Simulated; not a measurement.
# B_i (void) (−1) in a 54-atom cell of SiC (F-43m), part 2 of 2

How does the lattice of SiC (F-43m) respond to B_i (void) at charge −1, and which states lie at the filling edge? The model is a cell of 54 host atoms with 1 B put in.

Plane-wave PAW DFT, r2SCAN; relaxation and single points of a defect supercell at fixed charge in a uniform background.

So far: Starting point; Relaxation, r2SCAN.

## (2) Relaxation, r2SCAN (continued)

Level of this step: plane-wave PAW DFT, r2SCAN; relaxation of all atoms of a defect supercell at fixed charge in a uniform background; PAW set soft_1.

The steps of the relaxation:

```tsv
step	energy less that of the first step (eV)	largest force component (eV/Å)
1	0.0000	3.0972
2	-1.7632	1.6546
3	-2.7302	1.9583
4	-3.2790	1.4573
5	-3.7561	1.0358
6	-4.0156	0.3479
7	-4.0628	0.4570
8	-3.9971	0.8007
9	-4.0833	0.2431
10	-4.1068	0.4105
11	-4.1363	0.8994
12	-4.2106	0.8459
13	-4.2581	0.2374
14	-4.2738	0.6813
15	-3.9610	1.7005
16	-4.3714	0.3498
17	-4.3844	0.3521
18	-4.3828	0.3010
19	-4.4034	0.1160
20	-4.4041	0.0218
21	-4.4041	0.0117
```

Relaxation steps 8, 15, 18 were tried and not accepted.

The atoms that moved most (Å, from the sites as typed, ahead of the random displacement, the mean shift of all atoms taken out):

```tsv
atom	dx	dy	dz	length
B55	0.013	-0.915	-0.753	1.185
Si7	0.629	0.379	-0.340	0.809
C8	0.161	0.100	0.098	0.213
C12	-0.166	-0.036	0.050	0.177
C2	-0.143	-0.050	0.057	0.162
C44	0.099	-0.059	-0.050	0.125
Si3	0.049	-0.057	0.097	0.123
C24	-0.091	0.024	0.041	0.102
```

The largest force component ends at 0.0117 eV/Å, within the tolerance of 0.02 eV/Å. The energy fell by 4.40 eV, counted from the randomly displaced start.

Neighbours of B55 at the end:

```tsv
atom	distance (Å)
C12	1.537
C2	1.627
Si7	1.846
Si29	2.215
Si19	2.334
C24	2.592
Si11	2.649
C8	2.677
```

Among the bonds that opened: Si7–C12 1.89 to 2.83 Å.

Among the atoms that came to bonding distance: C2–B55 1.63 Å (from 2.18); C12–B55 1.54 Å (from 2.18); Si3–Si7 2.53 Å (from 3.08).

## (3) Single point on the relaxed structure

This run also reports how far each state near the gap is spread, and the spin density at the nuclei.

qm1_M2.point/input.yaml

```yaml
crystal:
  checkpoint: "../qm1_M2.relax.run"
  host: checkpoint
total_charge: -1
basis:
  ecutwfc: 500
  xc_grid: 2
hamiltonian:
  xc: r2scan
  pseudopotentials: { kind: paw, paw: { folder: soft_1 } }
kpoints:
  mp_grid: { grid: [2, 2, 2], shift: [0.5, 0.5, 0.5] }
magnetization:
  spin_polarized: true
  initial_magnetization: 2
  spin_locking: { lock_magnetization: hard }
scf:
  occupations: { method: fixed }
  max_iter: 60
output:
  forces: true
  eigenvalues: true
  charged_corrections:
    epsilon: 7.06
    static_epsilon: 10.43
    defect_position: [0.25, 0.25, 0.916667]
  eigenstates: { localisation: true }
  populations: true
  efg: {}
  band_densities: [{ bands: [v1, v1] }, { bands: [c1, c1] }]
  write_density: true
  write_potential: true
  volumetric_format: npy
checkpoint:
  read: "../qm1_M2.relax.run"
  write: "../qm1_M2.point.run"
  compress: false
  write_wavefunctions: false
  write_every: 100000
```

Started as:

```sh
$ dft run input.yaml --threads 4 --pin off --max-ram 7536MiB --backend cpu --events-out ev --progress --plain --runs-dir out
```

Numbers of over 12 decimals in the logs are rounded to 6 here.

The log of the run:

```text
[...]
crystal.checkpoint: the structure is that of <dir>, a `relax` run, at its step 21: its result, under r2scan at a charge of -1 e; 55 atoms read, 0 with a starting moment; crystal.structure_sha256 for this input is
[...]
Crystal: 55 atoms, lattice volume = 558.142 Å³
Basis set: ecut = 500 eV, 14163 PW (Γ), exchange–correlation on 144×144×144 points (8 copies of the dense FFT grid, shifted against one another)
Bands: 166, of which v1, the nominal top of the filled ones, is band 110 counted from 1 (109 counted from 0)
Symmetry: 1 space group operations
[...]
k-points: 4 of 8 (time reversal used)
[...]
Stability of the state it starts from, as read at its close in the collinear treatment: not read, because the mixer in use, unlike msr1, does not test its closes by its own steps (another_mixer); its run was given moments
Starting moments: Σ|m| = 2 μB on 55 of 55 sites; this step starts from the density that it was given
[...]
SCF iter   1: F=—  HF=-24203.530073 eV  |F-HF|=—  |Δ(HF+E_count)|=         —  Δρ=5.82e-7 (↑5.82e-7 ↓5.79e-7)  dr2=5.31e-9  dr2_τ=2.79e-11  dr2_m=2.40e-11  M=2.000 μB ∫|m|=2.125 μB  β_m=1.20  ethr=7.64e-12  ⟨swp⟩=3.5  Hψ=3100  notcnv=0
[...]
SCF iter   2: F=-24203.530073 eV  HF=-24203.530073 eV  |F-HF|=1.67e-9  |Δ(HF+E_count)|=   1.30e-9  Δρ=4.38e-7 (↑4.38e-7 ↓4.38e-7)  dr2=3.05e-9  dr2_τ=1.50e-11  dr2_m=1.92e-12  M=2.000 μB ∫|m|=2.125 μB  ethr=2.41e-12  ⟨swp⟩=6.9  Hψ=5616  notcnv=0
SCF 1 converged in 2 iterations: F = -24203.530073 eV  dr2 = 3.05e-9
[...]
this state was not tested for a lower state beside it, because the mixer in use, unlike msr1, does not test its closes by its own steps (another_mixer; see scf.mixing.algorithm and scf.lower_state_search)
SCF converged after 2 iterations
Magnetization: 2.0000 μB (111.0000 up, 109.0000 down)
Absolute magnetization: 2.1282 μB (∫|ρ↑−ρ↓|, with the PAW one-centre terms)
[...]
Per-site moments (μB) at R_I (Å): [(0.013904, 0.765466), (0.048472, 0.671101), (0.00899206, 0.775180), [... 52 left out ...]
Free energy (F): -24203.530073 eV
[...]
Internal energy: -24203.530073 eV  (E = F + TS)
E sigma→0 (E₀):  -24203.530073 eV
Fermi energy:    11.691538 (↑ 11.691538, ↓ 10.979465) eV
[...]
--- Forces (eV/Å), atoms counted from 1 ---
  atom   1  Si    -0.00139621     0.00394407    -0.00730971
  atom   2  C     -0.00773529    -0.00281437    -0.00143095
  [... 5 atoms left out ...]
  atom   8  C      0.00258009    -0.00200113     0.00079489
  [... 3 atoms left out ...]
  atom  12  C      0.00648430    -0.00293551    -0.00228953
  [... 6 atoms left out ...]
  atom  19  Si     0.00301192     0.00129209     0.00215581
  atom  20  C     -0.00252126     0.00154960    -0.00245571
  [... 3 atoms left out ...]
  atom  24  C     -0.00258906    -0.00101227    -0.00301631
  atom  25  Si    -0.00052941    -0.00073113     0.00295044
  [... 3 atoms left out ...]
  atom  29  Si     0.00592775     0.00062697     0.00415252
  atom  30  C     -0.00212458    -0.00033816     0.00091459
  [... 24 atoms left out ...]
  atom  55  B      0.00687562     0.00816593    -0.00037742
  max |Σ_I F_I| component: 2.80e-3 eV/Å
--- PAW observables at the nuclei: V_zz in 10²¹ V/m², potentials from the cell's mean, atoms counted from 1 ---
  [... 2 lines on atoms farther from the defect left out ...]
  atom   2  C  V_zz =    -1.391209   η = 0.5032   by run symmetry: allowed
            electrostatic potential = -417.766006 V   contact ρ = 865.921486 e/Å³   contact ρ_s (e/Å³): all electrons +0.260492, valence +0.322109
  [... 10 lines on atoms farther from the defect left out ...]
  atom   8  C  V_zz =    +0.878757   η = 0.6080   by run symmetry: allowed
[...]
atom  12  C  V_zz =    -1.019645   η = 0.9785   by run symmetry: allowed
[...]
atom  19  Si V_zz =    +1.871290   η = 0.1596   by run symmetry: allowed
[...]
atom  20  C  V_zz =    -0.146304   η = 0.2260   by run symmetry: allowed
[...]
atom  24  C  V_zz =    -0.173628   η = 0.3913   by run symmetry: allowed
[...]
atom  25  Si V_zz =    +0.834690   η = 0.3744   by run symmetry: allowed
[...]
atom  29  Si V_zz =    -1.265600   η = 0.3362   by run symmetry: allowed
[...]
atom  30  C  V_zz =    +0.134105   η = 0.7786   by run symmetry: allowed
[...]
atom  55  B  V_zz =    +1.008274   η = 0.3016   by run symmetry: allowed
[...]
--- Charged-cell corrections in eV (Makov–Payne, q = -1.000 e, ε = 7.060 of the electrons, 10.430 with the ions) ---
[...]
E_corr1          = +0.357746  (monopole, q²α_M/2εL)
  F Makov-Payne    = n/a  (the rows are of the electrons' constant alone; dft place-levels tells what screens the charge)
[...]
--- Band table (eV; the first three rows and the last of 8) ---
[...]
[... further k-points left out ...]
--- Löwdin populations: 55 sites ---
  site symbol       q [e]    m [muB]
     0     Si      2.9424     0.0425
     1      C      4.7741     0.0915
  [... 5 atoms left out ...]
     7      C      4.9720     0.1294
  [... 3 atoms left out ...]
    11      C      4.8056     0.0686
  [... 6 atoms left out ...]
    18     Si      2.9224     0.0314
    19      C      4.9868     0.0098
  [... 3 atoms left out ...]
    23      C      4.9760     0.0470
    24     Si      2.9484     0.0126
  [... 3 atoms left out ...]
    28     Si      2.9125     0.0151
    29      C      4.9792     0.0152
  [... 24 atoms left out ...]
    54      B      3.2736     0.8488
  spilling = 0.011296 (of n_electrons = 220.000000)
--- Band densities, each state counted as filled ---
  window                                       electrons  max residual (eV)  cut levels
  bands: [v1, v1]                    1.000000 + 1.000000             1.6e-5           0
  bands: [c1, c1]                    1.000000 + 1.000000             1.9e-5           0
```

Wall time 62 s (4 threads of Arm Neoverse V1, shared host); peak memory 2.8 GiB.

From eigenstates.tsv, first k-point; energies on the run's zero. The participation number counts the atoms that a state is spread over, of 55; bands count from 0.

```tsv
spin	band	energy (eV)	occupation	participation	largest share on	share
down	103	8.727	1.00	38.6	C16	0.05
down	104	8.787	1.00	37.3	C10	0.06
down	105	8.902	1.00	32.1	C28	0.07
down	106	9.275	1.00	37.1	C22	0.04
down	107	9.404	1.00	35.0	C28	0.07
down	108	10.728	1.00	12.7	Si7	0.23
down	109	11.774	0.00	18.2	B55	0.19
down	110	12.265	0.00	22.0	B55	0.15
down	111	12.402	0.00	50.4	Si45	0.03
down	112	12.694	0.00	47.9	Si29	0.03
down	113	12.892	0.00	35.6	B55	0.10
up	105	8.841	1.00	34.7	C28	0.07
up	106	9.249	1.00	36.5	C22	0.05
up	107	9.339	1.00	38.8	C28	0.05
up	108	10.277	1.00	13.6	Si7	0.17
up	109	10.693	1.00	11.9	B55	0.25
up	110	11.412	1.00	13.7	B55	0.17
up	111	12.348	0.00	50.0	Si45	0.03
up	112	12.584	0.00	49.5	Si33	0.04
up	113	12.655	0.00	49.1	Si41	0.04
up	114	13.081	0.00	50.8	Si13	0.04
up	115	13.257	0.00	41.8	Si9	0.04
```

Under r2SCAN at the first k-point of a 2×2×2 shifted mesh, the highest filled state is spin up, spread over 14 of 55 atoms, and the lowest empty one, 0.36 eV above it, is spin down, spread over 18 of 55 atoms.

Valence electrons by atom (Löwdin), nearest atoms first, with the excess over far atoms of the same element, which can also hold differences between inequivalent host sites (the log counts sites from 0):

```tsv
atom	distance from the centre (Å)	electrons	excess
B55	1.19	3.274	-
Si25	1.87	2.948	-0.011
Si19	1.89	2.922	-0.037
Si29	1.92	2.913	-0.047
C2	2.14	4.774	-0.212
C30	2.18	4.979	-0.006
C20	2.18	4.987	0.001
C12	2.22	4.806	-0.180
```

The largest moments in the atoms' spheres: B55 0.25, C8 0.08, Si7 0.05, C2 0.05, C12 0.03, C24 0.03 μB.

Contact couplings A = (2/3) μ0 ge μB gN μN ρs / (2S h), for each element's most abundant magnetic isotope:

```tsv
atom	isotope	distance from the centre (Å)	contact spin density (e/Å³)	A (MHz)
Si7	29Si	2.35	2.12	-139.7
B55	11B	1.19	1.06	112.4
C8	13C	2.34	0.572	47.6
Si1	29Si	3.64	0.414	-27.3
Si3	29Si	3.53	0.395	-26.0
Si17	29Si	3.57	0.369	-24.3
C2	13C	2.14	0.260	21.7
Si11	29Si	3.64	0.316	-20.8
C24	13C	2.27	0.247	20.5
C32	13C	3.77	0.219	18.3
```

Spin density in the ac plane at fractional y = 0.250, through the centre, with atoms of B within 0.45 Å of it.

Ten even steps from '_' (-0.01 e/Å³) to '@' (0.34 e/Å³), each cell a mean:
```
..--==****--::..____________________________________
..--==++@@%%==::____________________________________
__::==++@@@@**--..__________________________________
__..::==++**++--..__________________________________
______..::::::::..__________________________________
____________________________________________________
____________________________________________________
____________________________________________________
____________________________________________________
____________________________________________________
____________________________________________________
____________________________________________________
____________________________________________________
____________________________________________________
____________________________________________________
____________________________________________________
____________________________________________________
____________________________________________________
________________________________________________....
________________________________________________....
____________________________________________________
____________________________________________________
..::....____________________________________________
..------::..________________________________________
```
Columns run along a (9.2 Å), rows up along c (9.2 Å). Atoms in or near the plane, at fractional coordinates: B at (0.12, 0.91).

Electrostatic potential energy in the ac plane at fractional y = 0.250, through the centre, with atoms of B within 0.45 Å of it. With pseudopotentials it is smooth inside the atoms' cores, unlike the true potential.

Ten even steps from '0' (-22 eV) to '9' (12 eV), each cell a mean:
```
84126999743579998633689999
84000799987789999887789999
97200389999999999999999999
99731589999999999999999999
89987888889999987789999987
46899986447899985357999975
01589986102689984003799972
00279997300379986201689984
42368998731378998633689997
87678999986688999887789999
99999999999999999999999999
99999999999999998999999998
78999998789999987789999987
35899986447999974347999973
01589986202799984003899973
10379997300489986201689985
64478998743579998643689998
88789999987789999887889999
89999999999999999999998767
47999999999999999999998521
04899988789999987789998610
03799986447999985457999840
45799985103799984004899986
76689997300589986201689998
```
Columns run along a (9.2 Å; values clipped at the 3rd and 97th percentile), rows up along c (9.2 Å). Atoms in or near the plane, at fractional coordinates: B at (0.12, 0.91).

Valence density in the ac plane at fractional y = 0.250, through the centre, with atoms of B within 0.45 Å of it. It is the smooth field of the valence electrons, not physical close to the nuclei.

Values in e/Å³, 13 rows by 16 columns, each cell a mean:
```
0.42 0.76 0.60 0.31 0.17 0.25 0.34 0.25 0.11 0.09 0.18 0.33 0.31 0.15 0.07 0.12
0.19 0.48 0.61 0.53 0.24 0.15 0.17 0.18 0.12 0.09 0.10 0.15 0.19 0.15 0.09 0.09
0.23 0.27 0.40 0.41 0.34 0.26 0.20 0.17 0.17 0.21 0.25 0.22 0.18 0.16 0.18 0.22
0.44 0.34 0.21 0.20 0.30 0.41 0.38 0.23 0.15 0.23 0.40 0.44 0.28 0.16 0.19 0.35
0.38 0.38 0.21 0.11 0.15 0.31 0.41 0.29 0.13 0.12 0.25 0.40 0.33 0.15 0.10 0.21
0.17 0.24 0.18 0.10 0.08 0.13 0.22 0.22 0.13 0.08 0.10 0.18 0.22 0.14 0.09 0.09
0.19 0.17 0.16 0.15 0.16 0.17 0.16 0.16 0.16 0.17 0.19 0.17 0.16 0.15 0.16 0.19
0.42 0.30 0.17 0.17 0.29 0.40 0.34 0.19 0.16 0.26 0.40 0.38 0.23 0.15 0.20 0.34
0.43 0.40 0.20 0.11 0.20 0.40 0.46 0.27 0.12 0.15 0.33 0.45 0.34 0.21 0.19 0.29
0.29 0.27 0.18 0.09 0.08 0.17 0.28 0.23 0.11 0.07 0.13 0.24 0.27 0.29 0.36 0.35
0.34 0.19 0.14 0.12 0.12 0.13 0.15 0.16 0.14 0.12 0.12 0.14 0.16 0.22 0.38 0.45
0.37 0.25 0.14 0.16 0.27 0.33 0.26 0.17 0.16 0.23 0.32 0.30 0.19 0.15 0.22 0.32
0.63 0.60 0.27 0.15 0.26 0.46 0.45 0.24 0.13 0.20 0.39 0.49 0.32 0.13 0.11 0.27
```
Columns run along a (9.2 Å), rows up along c (9.2 Å). Atoms in or near the plane, at fractional coordinates: B at (0.12, 0.91).

From the caveats of place-levels on the r2SCAN run of this state at a 2×2×2 shifted mesh, each cut to its opening words:

- charge −1 (2 μB): it parts from the run at its places by a charge that spreads by about 1.7 Å along one vector (1.3 Å or more is wide), by the spins about the atoms, where the [...]
- charge −1 (2 μB): the far atoms show a dipole or second moment of the defect's charge, for which the correction takes or leaves out 0.12 eV: further moments aren't read, and the [...]
- charge −1 (2 μB): its displacements don't fall off away from the defect: farther atoms stand 0.019 Å off the host's places
- charge −1 (2 μB): flagged: stability check not made

## (4) What came out

- charge: −1
- total moment: 2.00 μB, locked in the input
- energy over the lowest state of this charge, uncorrected: 0.56 eV
- energy gained in the first finished relaxation of this state as set up: 4.40 eV, from the start as set up
- largest displacement from the places given at the start: 1.19 Å
- neighbours of B55: C 1.54, C 1.63, Si 1.85, Si 2.21, Si 2.33, C 2.59, Si 2.65 Å
- highest filled state at the first k-point: spin up, spread over 14 of 55 atoms
- lowest empty state at the first k-point: 0.36 eV above it, spin down, spread over 18 of 55 atoms
- largest contact hyperfine coupling: -140 MHz (29Si, Si7)

**Reading.** At charge −1 the cell relaxes by 4.40 eV from its start (a figure that depends in part on that start) in its first finished relaxation; after the last one (r2SCAN) atoms stand up to 1.19 Å from the places given at the start; at the first k-point the highest filled state is spread over 14 of 55 atoms and the lowest empty one lies 0.36 eV above it. place-levels (r2SCAN) holds charge −1 at 0 μB (lowest) and 2 μB (0.56 eV over the lowest), and puts (0/−1) at 2.16 eV (with band filling) above the valence top, with a gap of 1.71 eV. Another run of this charge, with another spin or start, lies 0.56 eV lower under r2SCAN at a 2×2×2 shifted mesh, so this is not the ground state. The energy fell by 4.404 eV from the randomly displaced start; against the sites as typed, B55 ends farthest off, by 1.19 Å, once the mean shift is taken out. B55 ends 1.19 Å from where it was put, so the defect's name tells the start alone. Limits: r2SCAN makes the gap too small and tends to spread out bound carriers.

[Logs are printed without paths, hosts, clocks, repeated set-up lines and the standing remarks that a program may print on its own settings, such as how far it seeks lower states.]

[Hosts, paths, dates, database ids (printed as entryN), source tags and the programs' standing remarks are cut or masked in the printed files.]

[A defect's name tells the site on which it was built; relaxed atoms can leave that site.]

[For some hosts the program warned that the k-mesh of the response run may be too coarse for force constants and the static dielectric constant; such warnings are not shown here.]
